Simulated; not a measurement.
## MoP2 (Cmc2_1): phonon-mediated transition temperature

Aim: the phonon-mediated transition temperature of MoP2 (Cmc2_1) at ambient pressure, over a range of μ*. The cell shown first is a relaxed one, from steps not shown here.

Main program and level: unnamed code; DFT PBEsol, scalar-relativistic, plane waves, PAW; PAW set soft_1.

## 1. The cell after earlier relaxation steps

It takes space group Cmc2_1 (No. 36, orthorhombic). The conventional cell has a = 3.124 Å, b = 11.144 Å, c = 4.951 Å, α = 90.00°, β = 90.00°, γ = 90.00°. Mo has 7 P at 2.47 to 2.48 Å nearest. P has 1 P at 2.16 Å and 4 Mo at 2.47 Å nearest. Nearest to P lie 1 P at 2.16 Å and 3 Mo at 2.47 to 2.48 Å. Farther neighbours are not listed.

As a file:

```cif
data_structure
_symmetry_space_group_name_H-M 'Cmc2_1'
_symmetry_Int_Tables_number 36
_cell_length_a 3.1237
_cell_length_b 11.1445
_cell_length_c 4.9512
_cell_angle_alpha 90.000
_cell_angle_beta 90.000
_cell_angle_gamma 90.000
_cell_volume 172.36
loop_
_atom_site_label
_atom_site_type_symbol
_atom_site_symmetry_multiplicity
_atom_site_Wyckoff_symbol
_atom_site_fract_x
_atom_site_fract_y
_atom_site_fract_z
_atom_site_occupancy
Mo1 Mo 4 a 0.50000 0.59333 0.49769 1
P1 P 4 a 0.50000 0.93008 0.37989 1
P2 P 4 a 0.00000 0.70326 0.19742 1
```

## 2. Coupling and resistivity: q 2×2×2, k 8×8×4, scattering 12×12×8

The run that gives the couplings also evaluates McMillan's and Allen and Dynes's formulas and, where asked, the Eliashberg equations, over a range of μ*.

Contents of input.yaml:

```yaml
crystal:
  lattice:
    - [1.5618560642, -5.5722339576, 0.0]
    - [1.5618560642, 5.5722339576, 0.0]
    - [0.0, 0.0, 4.951238737]
  atoms:
    - { symbol: Mo, position: [0.9066726033, 0.0933273967, 0.4976899963] }
    - { symbol: Mo, position: [0.0933273967, 0.9066726033, 0.9976899963] }
    - { symbol: P, position: [0.569915514, 0.430084486, 0.3798942981] }
    - { symbol: P, position: [0.430084486, 0.569915514, 0.8798942981] }
    - { symbol: P, position: [0.2967425304, 0.7032574696, 0.1974167155] }
    - { symbol: P, position: [0.7032574696, 0.2967425304, 0.6974167155] }
kpoints:
  mp_grid: { grid: [8, 8, 4] }
hamiltonian:
  xc: pbesol
  pseudopotentials: { kind: paw, paw: { folder: soft_1 }, xc_functional: pbe }
scf:
  occupations: { method: methfessel_paxton, width: 0.2 }
output:
  eigenvalues: true
phonons:
  method: dfpt
  qmesh: [2, 2, 2]
  temperatures: { t_max: 1000, t_step: 50 }
  qpath:
    path:
      - [[0.0, 0.0, 0.0], [-0.5, 0.5, 0.0], [-0.26964099, 0.73035901, 0.0]]
      - [[0.26964099, 0.26964099, 0.0], [0.0, 0.0, 0.0], [0.0, 0.0, 0.5], [0.26964099, 0.26964099, 0.5]]
      - [[-0.26964099, 0.73035901, 0.5], [-0.5, 0.5, 0.5], [-0.5, 0.5, 0.0]]
      - [[0.0, 0.0, 0.0], [0.0, 0.5, 0.0], [0.0, 0.5, 0.5], [0.0, 0.0, 0.5], [-0.5, 0.5, 0.5]]
    npoints: 10
  electrical_resistivity:
    mesh: [12, 12, 8]
    temperatures: [20.0, 50.0, 80.0, 100.0, 150.0, 200.0, 273.0, 300.0, 400.0, 500.0, 600.0, 800.0]
  superconductivity: { mesh: [12, 12, 8] }
```

On the command line:

```
> dft run input.yaml --threads 8 --pin off --max-ram 20480MiB --backend cpu --events-out ev --progress --plain --runs-dir out
```

Numbers of over 12 decimals in the logs are rounded to 6 here.

Output:

```text
Warning: phonons: the dynamical matrix that this run interpolates holds no multipole term above the dipole-dipole one, and a site of this crystal is no centre of inversion, so its interpolated transverse optical and acoustic branches and sound speeds can stay off near Gamma, and the density of states and the thermodynamics with them. What a run solves at a wave vector of phonons.qpoints, Gamma apart, where the deck admits one, is free of this, and under fd what a larger phonons.supercell samples
Engine: dft, aarch64-unknown-linux-gnu
Pseudopotentials: kind: paw
Pseudopotential: Mo, paw, valence charge 14, recommended cutoff 420 eV (normal), soft_1/Mo.paw
Pseudopotential: P, paw, valence charge 5, recommended cutoff 420 eV (normal), soft_1/P.paw
Functional definition: PBEsol
  exchange = pbesol_x
  correlation = pbesol_c
Crystal: 6 atoms, lattice volume = 86.182 Å³
Basis set: ecut = 420 eV, 1687 PW (Γ), exchange–correlation on 80×80×72 points (8 copies of the dense FFT grid, shifted against one another)
Bands: 30, of which v1, the nominal top of the filled ones, is band 24 counted from 1 (23 counted from 0)
Symmetry: 4 space group operations
k-points: 63 of 256 (time reversal used)
Non-local potential: Mo, projectors of the file, l = 0: 3, l = 1: 2, l = 2: 2, l = 3: 1
Non-local potential: P, projectors of the file, l = 0: 2, l = 1: 2, l = 2: 1
PAW form: soft (Blöchl's): semilocal exchange-correlation on the pseudo side does not see the compensation charge
PAW frozen core: Mo, regenerated for the run's functional, and the local potential with it (the file was generated under x = pbe(κ = 0.804, μ = 0.219515), c = pbe(β = 0.066725))
PAW frozen core: P, regenerated for the run's functional, and the local potential with it (the file was generated under x = pbe(κ = 0.804, μ = 0.219515), c = pbe(β = 0.066725))
PAW one-centre angular grid: Mo, 590 points (default); XC on 64 Gauss nodes
PAW one-centre angular grid: P, 110 points (default); XC on 64 Gauss nodes
Initial density: superposition of atomic densities (chi_scale 0.1, normalization cell, long waves kept (reshape's long-wave potential 0.00 eV rms))
Initial wavefunctions: pseudopotential atomic-orbital guess
Functional: x = pbesol(κ = 0.804, μ = 0.123457), c = pbesol(β = 0.046)
SCF iter   1: F=—  HF=-12760.724186 eV  |F-HF|=—  |Δ(HF+E_count)|=         —  Δρ=8.24e-2  dr2=7.45e0  ethr=3.10e-3  ⟨swp⟩=6.4  Hψ=9060  notcnv=0
preconditioner: auto → Kerker (q_TF=auto, 2.475 Å⁻¹)  [metal: Δε(μ)=0.055 eV  Ē_g=8.077 eV  σ=0.200 eV  W_gap=0.22  n_scr=22 (ndim 8)  ℏωp=22.6 eV  f_vac=0.000  D(μ)=1.08/eV (n_scr^D=4)]
SCF iter   2: F=—  HF=-12759.360547 eV  |F-HF|=—  |Δ(HF+E_count)|=    1.36e0  S|Δr|=    0.00e0  Δρ=4.26e-2  dr2=1.67e0  ethr=3.10e-3  ⟨swp⟩=3.0  Hψ=4051  notcnv=0  defer=52
SCF iter   3: F=—  HF=-12758.973114 eV  |F-HF|=—  |Δ(HF+E_count)|=   3.87e-1  S|Δr|=    0.00e0  Δρ=7.06e-3  dr2=4.13e-2  ethr=3.10e-3  ⟨swp⟩=2.1  Hψ=2914  notcnv=0  defer=52
SCF iter   4: F=—  HF=-12758.966442 eV  |F-HF|=—  |Δ(HF+E_count)|=   6.67e-3  S|Δr|=    0.00e0  Δρ=1.62e-3  dr2=3.10e-3  ethr=8.61e-5  ⟨swp⟩=2.3  Hψ=3618  notcnv=0  defer=50
SCF iter   5: F=—  HF=-12758.965926 eV  |F-HF|=—  |Δ(HF+E_count)|=   5.16e-4  S|Δr|=    0.00e0  Δρ=6.17e-4  dr2=5.76e-4  ethr=6.46e-6  ⟨swp⟩=2.0  Hψ=3185  notcnv=0  defer=50
SCF iter   6: F=—  HF=-12758.965833 eV  |F-HF|=—  |Δ(HF+E_count)|=   9.34e-5  S|Δr|=    0.00e0  Δρ=7.58e-5  dr2=9.50e-6  ethr=1.20e-6  ⟨swp⟩=2.1  Hψ=2431  notcnv=0  defer=50
SCF iter   7: F=—  HF=-12758.965830 eV  |F-HF|=—  |Δ(HF+E_count)|=   2.73e-6  S|Δr|=    0.00e0  Δρ=8.98e-6  dr2=9.55e-8  ethr=1.98e-8  ⟨swp⟩=2.0  Hψ=2512  notcnv=0  defer=50
SCF iter   8: F=—  HF=-12758.965831 eV  |F-HF|=—  |Δ(HF+E_count)|=   6.43e-7  S|Δr|=    0.00e0  Δρ=2.28e-6  dr2=4.66e-9  ethr=1.99e-10  ⟨swp⟩=2.1  Hψ=2832  notcnv=0  defer=50
SCF iter   9: F=—  HF=-12758.965831 eV  |F-HF|=—  |Δ(HF+E_count)|=  8.24e-10  S|Δr|=    0.00e0  Δρ=4.38e-7  dr2=1.68e-10  ethr=9.72e-12  ⟨swp⟩=2.5  Hψ=3254  notcnv=0  defer=50
SCF iter  10: F=-12758.965831 eV  HF=-12758.965831 eV  |F-HF|=3.64e-12  |Δ(HF+E_count)|=  2.73e-11  S|Δr|=    0.00e0  Δρ=8.77e-8  dr2=4.76e-12  ethr=1.00e-12  ⟨swp⟩=11.2  Hψ=10603  notcnv=0
SCF 1 converged in 10 iterations: F = -12758.965831 eV  dr2 = 4.76e-12
  greatest PAW one-centre occupation: 0.999 electrons in one spin orbital (limit 2), on the Mo atom at site 1 (counted from 0), in its partial waves of l = 0
Initial density: read from a saved state, or passed on in memory by an earlier SCF of this step, an earlier step, the calling program or the single point that the run made first
[...]
eigensolver tolerance schedule: the retry pair's looser diagonalisation over-reported the residual by 202871.70 of it (diagonalisation noise at an unbounded share of the residual, at the tolerance the schedule requests for it); recorded, not acted on — ethr = c·dr2/N_el stays at c = 1.0e-1
preconditioner: auto → Kerker (q_TF=auto, 2.475 Å⁻¹)  [metal: Δε(μ)=0.026 eV  Ē_g=7.639 eV  σ=0.200 eV  W_gap=0.11  n_scr=22 (ndim 8)  ℏωp=22.6 eV  f_vac=0.000  D(μ)=0.41/eV (n_scr^D=0)]
[...]
SCF 2 converged in 4 iterations: F = -12758.965831 eV  dr2 = 4.10e-12
phonons: the bands overlap, so this run is a metal and interpolates without the dipole-dipole term. If the crystal is really an insulator or semiconductor, its LO-TO splitting is missing
NSCF: frozen V_eff on 63 k-points
NSCF: frozen V_eff on 78 k-points
DFPT response loops at q = (0, 0, 0) (fractional): preconditioner auto → Kerker (q_TF=auto, 2.475 Å⁻¹) (partly filled bands, converged f_vac=0.000); β = 1.00, the filter's whole step (`scf.mixing.beta` (0.50) is not read by the response loops under this deck's `scf.mixing.preconditioner`; to damp them name `kerker` or `kerker_dos`, under which they read `scf.mixing.beta`, and type it under 1.00, their step now; both keys bind the ground state too); Broyden in place of MSR1
NSCF: frozen V_eff on 156 k-points
DFPT response loops at q = (0, 0, -0.5) (fractional): mixed as the last ones told, above
NSCF: frozen V_eff on 264 k-points
DFPT response loops at q = (0, -0.5, 0) (fractional): mixed as the last ones told, above
NSCF: frozen V_eff on 264 k-points
DFPT response loops at q = (0, -0.5, -0.5) (fractional): mixed as the last ones told, above
NSCF: frozen V_eff on 156 k-points
DFPT response loops at q = (-0.5, -0.5, 0) (fractional): mixed as the last ones told, above
NSCF: frozen V_eff on 156 k-points
DFPT response loops at q = (-0.5, -0.5, -0.5) (fractional): mixed as the last ones told, above
[...]
mean free path at 20 K (of a tensor a third of its trace): 111638 nm by what each carries, 88612 by the Fermi surface alone
  Hall coefficient in a weak field at 20 K (a third of the trace): -3.198e-9 m³/C (as a tensor it moves by 18.7 % between the two finest meshes); by each state's relaxation time: -3.363e-9 m³/C; by a constant relaxation time: -2.270e-9 m³/C
  mean free path at 50 K (of a tensor a third of its trace): 1799 nm by what each carries, 1289 by the Fermi surface alone
  Hall coefficient in a weak field at 50 K (a third of the trace): -3.035e-9 m³/C (as a tensor it moves by 7.2 % between the two finest meshes); by each state's relaxation time: -3.124e-9 m³/C; by a constant relaxation time: -2.261e-9 m³/C
  mean free path at 80 K (of a tensor a third of its trace): 317 nm by what each carries, 224 by the Fermi surface alone
  Hall coefficient in a weak field at 80 K (a third of the trace): -2.678e-9 m³/C (as a tensor it moves by 8.0 % between the two finest meshes); by each state's relaxation time: -2.660e-9 m³/C; by a constant relaxation time: -2.253e-9 m³/C
  mean free path at 100 K (of a tensor a third of its trace): 157 nm by what each carries, 112 by the Fermi surface alone
  Hall coefficient in a weak field at 100 K (a third of the trace): -2.540e-9 m³/C (as a tensor it moves by 6.9 % between the two finest meshes); by each state's relaxation time: -2.508e-9 m³/C; by a constant relaxation time: -2.249e-9 m³/C
  mean free path at 150 K (of a tensor a third of its trace): 54.0 nm by what each carries, 40.2 by the Fermi surface alone
  Hall coefficient in a weak field at 150 K (a third of the trace): -2.346e-9 m³/C (as a tensor it moves by 6.7 % between the two finest meshes); by each state's relaxation time: -2.295e-9 m³/C; by a constant relaxation time: -2.243e-9 m³/C
  mean free path at 200 K (of a tensor a third of its trace): 29.8 nm by what each carries, 22.9 by the Fermi surface alone
  Hall coefficient in a weak field at 200 K (a third of the trace): -2.245e-9 m³/C (as a tensor it moves by 7.7 % between the two finest meshes); by each state's relaxation time: -2.183e-9 m³/C; by a constant relaxation time: -2.238e-9 m³/C
  mean free path at 273 K (of a tensor a third of its trace): 17.9 nm by what each carries, 14.1 by the Fermi surface alone
  Hall coefficient in a weak field at 273 K (a third of the trace): -2.171e-9 m³/C (as a tensor it moves by 8.7 % between the two finest meshes); by each state's relaxation time: -2.101e-9 m³/C; by a constant relaxation time: -2.229e-9 m³/C
  mean free path at 300 K (of a tensor a third of its trace): 15.7 nm by what each carries, 12.4 by the Fermi surface alone
  Hall coefficient in a weak field at 300 K (a third of the trace): -2.154e-9 m³/C (as a tensor it moves by 8.9 % between the two finest meshes); by each state's relaxation time: -2.083e-9 m³/C; by a constant relaxation time: -2.225e-9 m³/C
  mean free path at 400 K (of a tensor a third of its trace): 11.0 nm by what each carries, 8.70 by the Fermi surface alone
  Hall coefficient in a weak field at 400 K (a third of the trace): -2.116e-9 m³/C (as a tensor it moves by 9.4 % between the two finest meshes); by each state's relaxation time: -2.042e-9 m³/C; by a constant relaxation time: -2.207e-9 m³/C
  mean free path at 500 K (of a tensor a third of its trace): 8.72 nm by what each carries, 6.83 by the Fermi surface alone
  Hall coefficient in a weak field at 500 K (a third of the trace): -2.089e-9 m³/C (as a tensor it moves by 9.8 % between the two finest meshes); by each state's relaxation time: -2.015e-9 m³/C; by a constant relaxation time: -2.179e-9 m³/C
  mean free path at 600 K (of a tensor a third of its trace): 7.33 nm by what each carries, 5.68 by the Fermi surface alone
  Hall coefficient in a weak field at 600 K (a third of the trace): -2.061e-9 m³/C (as a tensor it moves by 10.1 % between the two finest meshes); by each state's relaxation time: -1.987e-9 m³/C; by a constant relaxation time: -2.143e-9 m³/C
  mean free path at 800 K (of a tensor a third of its trace): 5.67 nm by what each carries, 4.35 by the Fermi surface alone
  Hall coefficient in a weak field at 800 K (a third of the trace): -1.987e-9 m³/C (as a tensor it moves by 10.9 % between the two finest meshes); by each state's relaxation time: -1.917e-9 m³/C; by a constant relaxation time: -2.041e-9 m³/C
  the resistivity times a path that all electrons share, by the Fermi surface of the deck's mesh alone (a third of the trace): 5.314e-15 Ω·m²
  not converged in the mesh (λ; λ_tr; the resistivity at 20 K by 81.44 %; the resistivity at 50 K by 26.03 %; the resistivity at 80 K by 21.47 %; the resistivity at 100 K by 20.25 %; the resistivity at 150 K by 17.85 %; the resistivity at 200 K by 16.05 %; the resistivity at 273 K by 18.24 %; the resistivity at 300 K by 19.63 %; the resistivity at 400 K by 24.59 %; the resistivity at 500 K by 28.93 %; the resistivity [...]
  vibrations of 8 cells: unjudged by the run; compare a larger repeat
  the changes of the potential over all sites missed a rigid shift's by 0.00 % (the site terms' by 0.02 %)
  between the force constants' wavevectors the phonons are obtained by Fourier interpolation alone: along a vector of fewer than three repeats the shortest translation of the supercell is 6.247 Å, and under 7.500 Å the phonon self-energy is left out by default: enlarge phonons.supercell (under dfpt, phonons.qmesh)
--- Superconductivity: potentials and phonons of a 2×2×2 supercell ---
           mesh         λ    ħω_log (meV)  μ* declared at (meV)
        12×12×8    0.1675          30.214               34.794
          6×6×4    0.1248          32.439               36.327
  λ by the species' shares of the modes' patterns: Mo 0.0735, P 0.0940
  with the Fermi level up to 67.0 meV (the hardest mode) off, states and modes as they are: density of states 0.5198 to 0.5742 /eV of one spin and cell, λ 0.1539 to 0.1675
  transition temperature on the deck's mesh (K), isotropic and anisotropic, restricted to the Fermi surface (FSR) and over the full bandwidth (FBW), and the last with the density of states resolved in a narrower window:
        μ*   McMillan   Allen–Dynes      iso. FSR      iso. FBW    aniso. FSR    aniso. FBW  narrow window
      0.08      0.000         0.000    none_found    none_found    none_found    none_found     none_found
      0.10      0.000         0.000    none_found    none_found    none_found    none_found     none_found
      0.12      0.000         0.000    none_found    none_found    none_found    none_found     none_found
      0.13      0.000         0.000    none_found    none_found    none_found    none_found     none_found
      0.14      0.000         0.000    none_found    none_found    none_found    none_found     none_found
      0.16          -             -    none_found    none_found    none_found    none_found     none_found
      0.20          -             -    none_found    none_found    none_found    none_found     none_found
  none_found: no transition down to 0.1 K
  isotope coefficients −∂ln Tc/∂ln M under μ* = 0.13, the force constants as they are, of the isotropic transitions restricted to the Fermi surface and over the full bandwidth: Mo - and -, P - and -
  not converged in the mesh (λ): between neighbouring meshes, the two finest first, λ moves by 25.49 % and the anisotropic transition temperature over the full bandwidth at μ* = 0.13 by nothing (neither mesh has one); converged means that the two finest part by at most 2.00 % and 5.00 %
  vibrations of 8 cells: unjudged by the run; compare a larger repeat
  the changes of the potential over all sites missed a rigid shift's by 0.00 % (the site terms' by 0.02 %)
  between the force constants' wavevectors the phonons are obtained by Fourier interpolation alone: along a vector of fewer than three repeats the shortest translation of the supercell is 6.247 Å, and under 7.500 Å the phonon self-energy is left out by default: enlarge phonons.supercell (under dfpt, phonons.qmesh)
[key lines of the parts left out:]
SCF converged after 10 iterations
Free energy (F): -12758.965831 eV
Fermi energy:    14.938253 eV
```

Run time: 4.4 min. Hardware: 8 threads of Arm Neoverse V2, shared host; peak memory 1.5 GiB.

Reading the cycles: dr2 is the Hartree energy of the density residual (eV), the measure of convergence; HF is the Harris–Foulkes estimate of the energy, which meets the free energy F at convergence.

This step gave:

| Property | Result |
| --- | --- |
| volume per atom | 14.36 Å³/atom |
| metallic on mesh | yes |
| gap on the k-mesh | 0 eV |
| zero point energy | 0.3400 eV/cell |
| share of imaginary modes in the plain interpolation between solved wavevectors | 0 |
| highest frequency, solved or plainly interpolated | 540.3 cm⁻¹ |
| Debye temperature (second moment) | 600 K |
| resistivity at 300 K | 42.01 μΩ cm, mean of the axes |
| coupling constant λ | 0.1675 |
| density of states at the Fermi level | 0.5742 states/eV a spin and cell |
| log mean phonon energy ħω_log | 30.21 meV |
| transport coupling constant λ_tr | 0.1853, 0.1775, 0.1579 (xx, yy, zz) |
| Drude plasma energy | 2.02, 1.781, 2.487 eV (xx, yy, zz) |
| resistivity times mean free path | 41.54, 86.24, 31.65 × 10⁻¹⁶ Ω m² (xx, yy, zz) |
| second-moment phonon energy ħω₂ | 34.79 meV |

An empty cell: under 1 mK by a formula, or no transition down to the floor of the Eliashberg search. Transition temperatures:

```csv
μ*,McMillan Tc (K),Allen–Dynes Tc (K)
0.08,-,-
0.1,-,-
0.12,-,-
0.13,-,-
0.14,-,-
0.16,-,-
0.2,-,-
```

(Part 1 of 2 ends here.)

[Logs are printed without paths, hosts, clocks, repeated set-up lines and the standing remarks that a program may print on its own settings, such as how far it seeks lower states.]

[Hosts, paths, dates, database ids (printed as entryN), source tags and the programs' standing remarks are cut or masked in the printed files.]
